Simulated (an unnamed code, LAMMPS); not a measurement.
**Liquid Li2CO3 from a run at 1100 K (114 atoms), the frame at 67 fs of a trajectory (instantaneous temperature 1591 K)**

The starting structure: 38 Li+, 19 CO3 2- placed at random, at 1.79 g/cm³; overlaps pushed apart, then 10 ps at 1500 K with harmonic planar carbonate ions with charges +1 on C and -1 on O; Joung-Cheatham ions (J. Phys. Chem. B 112, 9020 (2008)); charges of ions scaled by 0.8. Snapshot after 20 ps at 1100 K and fixed volume.

This is the frame at 67 fs of a trajectory (instantaneous temperature 1591 K). Method: Kohn-Sham DFT, r2SCAN, PAW (set soft_2), plane waves (unnamed code); cutoff 500 eV, Γ point, fermi-dirac smearing of 0.025 eV; density 1.79 g/cm³.

Cell vectors (Å):

```
10.916 0.000 0.000
0.000 10.916 0.000
0.000 0.000 10.916
```

Positions (Å):

```
1 C 9.649 8.015 9.192
2 O 10.151 7.488 8.285
3 O 9.950 9.205 9.509
4 O 8.762 7.366 9.860
5 C 10.852 1.118 7.229
6 O 0.808 1.415 6.334
7 O 9.883 1.930 7.488
8 O 0.037 0.086 7.938
9 C 2.589 7.645 10.351
10 O 3.850 7.550 10.548
11 O 2.140 6.626 9.699
12 O 1.866 8.694 10.528
13 C 4.434 9.698 3.340
14 O 4.935 9.687 4.563
15 O 4.353 10.799 2.770
16 O 3.709 8.699 2.878
17 C 2.344 7.694 5.695
18 O 1.387 7.731 4.900
19 O 2.371 8.441 6.761
20 O 3.279 6.950 5.475
21 C 0.254 6.946 1.696
22 O 1.468 7.066 1.732
23 O 10.483 5.926 1.228
24 O 10.417 7.816 2.274
25 C 0.747 0.239 1.614
26 O 1.718 0.305 0.756
27 O 10.534 0.149 1.147
28 O 1.203 0.060 2.870
29 C 4.575 3.994 10.769
30 O 4.081 4.281 9.730
31 O 4.755 2.825 0.229
32 O 4.973 4.954 0.672
33 C 6.151 7.115 7.327
34 O 6.231 8.301 6.788
35 O 5.087 6.915 8.027
36 O 7.289 6.408 7.496
37 C 4.466 3.023 5.683
38 O 4.384 2.320 4.636
39 O 3.647 3.412 6.489
40 O 5.631 3.279 6.160
41 C 7.324 3.451 9.880
42 O 7.576 4.450 10.560
43 O 7.585 2.308 10.403
44 O 7.165 3.558 8.639
45 C 7.077 9.782 0.764
46 O 6.300 10.213 10.811
47 O 7.256 8.510 1.237
48 O 7.738 10.635 1.526
49 C 9.411 4.870 5.699
50 O 10.324 5.156 6.454
51 O 8.471 4.257 6.128
52 O 9.468 5.167 4.473
53 C 1.975 3.772 3.250
54 O 0.824 4.097 3.828
55 O 2.128 3.049 2.257
56 O 2.940 4.566 3.543
57 C 8.500 2.389 3.030
58 O 8.557 3.189 2.055
59 O 9.577 1.686 3.384
60 O 7.466 2.003 3.466
61 C 0.445 3.778 9.358
62 O 1.175 3.708 8.351
63 O 0.863 3.167 10.332
64 O 10.297 4.550 9.243
65 C 4.006 0.702 8.569
66 O 3.827 0.474 9.747
67 O 5.133 1.324 8.301
68 O 3.216 0.478 7.611
69 C 9.246 9.182 5.168
70 O 10.329 9.788 5.496
71 O 8.735 9.435 3.989
72 O 8.702 8.357 6.042
73 C 6.741 5.871 3.566
74 O 6.181 4.863 3.604
75 O 6.190 6.835 4.221
76 O 7.623 6.180 2.638
77 Li 0.890 9.113 3.836
78 Li 2.733 1.783 6.240
79 Li 5.399 1.066 3.612
80 Li 9.305 9.144 0.790
81 Li 2.945 0.972 2.176
82 Li 9.484 5.465 10.814
83 Li 7.912 6.106 9.282
84 Li 5.717 1.054 10.005
85 Li 3.870 5.944 9.136
86 Li 8.676 6.641 6.625
87 Li 1.344 4.656 0.772
88 Li 5.864 6.601 0.710
89 Li 9.324 10.837 2.769
90 Li 0.925 10.223 9.897
91 Li 4.911 3.416 8.366
92 Li 9.530 5.399 2.634
93 Li 9.157 3.789 7.835
94 Li 8.832 1.183 9.904
95 Li 4.466 3.983 2.373
96 Li 10.434 9.076 7.216
97 Li 3.321 10.129 0.650
98 Li 5.341 8.411 9.611
99 Li 8.411 7.894 2.739
100 Li 6.849 8.605 4.910
101 Li 4.567 5.665 4.635
102 Li 3.186 2.316 10.084
103 Li 0.090 2.842 2.309
104 Li 0.511 6.033 8.568
105 Li 10.858 0.668 4.971
106 Li 1.887 10.084 7.630
107 Li 6.628 2.293 7.350
108 Li 2.578 7.268 3.242
109 Li 0.231 5.980 4.793
110 Li 6.979 3.200 4.963
111 Li 4.426 8.648 5.963
112 Li 7.364 4.229 1.652
113 Li 1.387 3.962 5.893
114 Li 6.797 4.749 7.046
```

**Question.** What force acts on each atom?

Columns: atom, fx, fy, fz (forces in eV/Å).

```
1 -3.246 3.612 6.233
2 4.674 -4.609 -8.053
3 -0.069 1.236 1.329
4 -0.323 0.082 2.306
5 -1.231 2.422 1.758
6 1.112 0.438 -1.123
7 -0.405 -0.037 -0.271
8 1.452 -2.005 0.759
9 -0.939 0.096 -2.435
10 2.094 1.511 1.049
11 -1.730 -1.081 -0.083
12 1.516 -0.155 0.140
13 -3.123 -3.302 2.884
14 0.708 -0.205 -1.653
15 0.277 2.597 -2.735
16 1.670 1.200 0.410
17 -0.443 2.197 3.683
18 -3.142 -0.459 -2.489
19 -0.236 0.660 -0.463
20 4.000 -2.905 -1.161
21 -2.627 0.927 1.208
22 2.070 -1.553 -0.134
23 2.120 -1.271 -0.638
24 -0.791 1.342 0.421
25 3.852 -2.057 0.462
26 1.462 1.050 -0.578
27 -2.802 -0.235 0.756
28 -1.965 0.568 -0.404
29 3.674 2.184 6.853
30 -2.893 0.551 -6.513
31 -0.313 -3.041 0.759
32 -0.238 -0.390 0.410
33 0.947 4.550 1.766
34 -0.661 -2.183 -0.327
35 0.934 -1.844 0.017
36 -3.427 -0.219 0.223
37 3.033 -1.418 -0.765
38 -1.225 0.125 -0.058
39 -6.139 0.992 1.202
40 4.750 0.886 0.404
41 3.535 -2.980 2.289
42 -0.223 4.054 1.490
43 -1.716 -0.374 -0.925
44 -1.861 0.485 -3.997
45 2.035 0.080 5.607
46 -1.416 -1.182 -2.198
47 -1.175 0.949 -2.644
48 0.248 -0.635 -1.815
49 1.642 0.059 -4.711
50 4.363 1.954 2.618
51 -6.807 -3.555 2.361
52 -0.095 1.190 -1.421
53 0.150 5.439 1.817
54 0.722 -1.914 -0.470
55 -1.062 -2.693 -2.074
56 1.746 0.251 0.803
57 5.314 -2.248 -2.156
58 2.687 1.171 0.139
59 1.029 1.511 0.030
60 -7.039 -0.856 3.753
61 0.454 1.048 -3.425
62 1.458 0.652 -3.128
63 -0.068 -0.977 5.520
64 -0.991 0.052 1.766
65 1.480 1.254 -3.978
66 -1.699 -1.510 4.078
67 1.089 1.404 -0.941
68 -0.601 -0.477 -0.134
69 -0.406 -0.433 -0.151
70 0.391 0.340 -0.421
71 -0.374 -1.156 1.517
72 1.110 1.487 -2.463
73 2.445 10.136 -2.027
74 -4.170 -11.204 0.123
75 0.925 1.145 1.386
76 0.514 -1.258 0.133
77 -0.593 0.619 -0.525
78 -0.596 -1.055 0.476
79 1.074 0.045 0.381
80 0.147 0.002 -0.523
81 -0.826 0.121 0.452
82 -0.248 -0.213 -0.853
83 -1.258 -1.327 -0.734
84 0.778 -0.201 1.451
85 -0.606 1.225 0.061
86 1.649 1.188 -0.359
87 -0.076 0.308 -0.484
88 -0.133 0.493 0.617
89 -0.742 0.248 -0.367
90 -0.794 -0.151 0.767
91 -0.241 -0.381 -0.887
92 -1.109 -0.405 0.814
93 1.092 -0.681 0.120
94 0.759 -0.604 0.099
95 0.043 0.233 -0.026
96 -0.223 0.223 0.423
97 -0.301 -0.885 -0.248
98 -0.330 0.333 0.090
99 -0.229 0.317 -0.222
100 -0.240 -0.122 0.134
101 -0.375 0.620 -0.006
102 -1.112 -0.049 0.317
103 -0.954 -0.756 0.451
104 0.186 0.100 -0.007
105 -0.562 -0.011 -1.337
106 0.034 -0.126 -0.705
107 0.000 -1.255 0.371
108 0.401 0.007 -0.074
109 0.351 0.333 -0.235
110 0.773 0.326 -1.352
111 0.031 -0.333 0.512
112 -1.494 1.097 -0.648
113 -0.414 -0.291 0.729
114 0.125 -0.460 -0.171
```

The network of bonds at the start is that of the classical potential that made the cell. Only the Γ point is sampled, in a cell whose shortest periodic width is 11 Å.

The r.m.s. force component is 2.09 eV/Å; the longest force, 12.0 eV/Å, acts on O74. The energy lies 63.4 meV/atom below that of the first step of this run.

Cost of the run (unnamed code, dynamics of 100 steps, r2SCAN, Li2CO3, 114 atoms, k-mesh 1×1×1, cutoff 500 eV): 45 min of wall time on 4 threads of Arm Neoverse V1, shared host.

[Logs are printed without paths, hosts, clocks, repeated set-up lines and the standing remarks that a program may print on its own settings, such as how far it seeks lower states.]

[Hosts, paths, dates, database ids (printed as entryN), source tags and the programs' standing remarks are cut or masked in the printed files.]
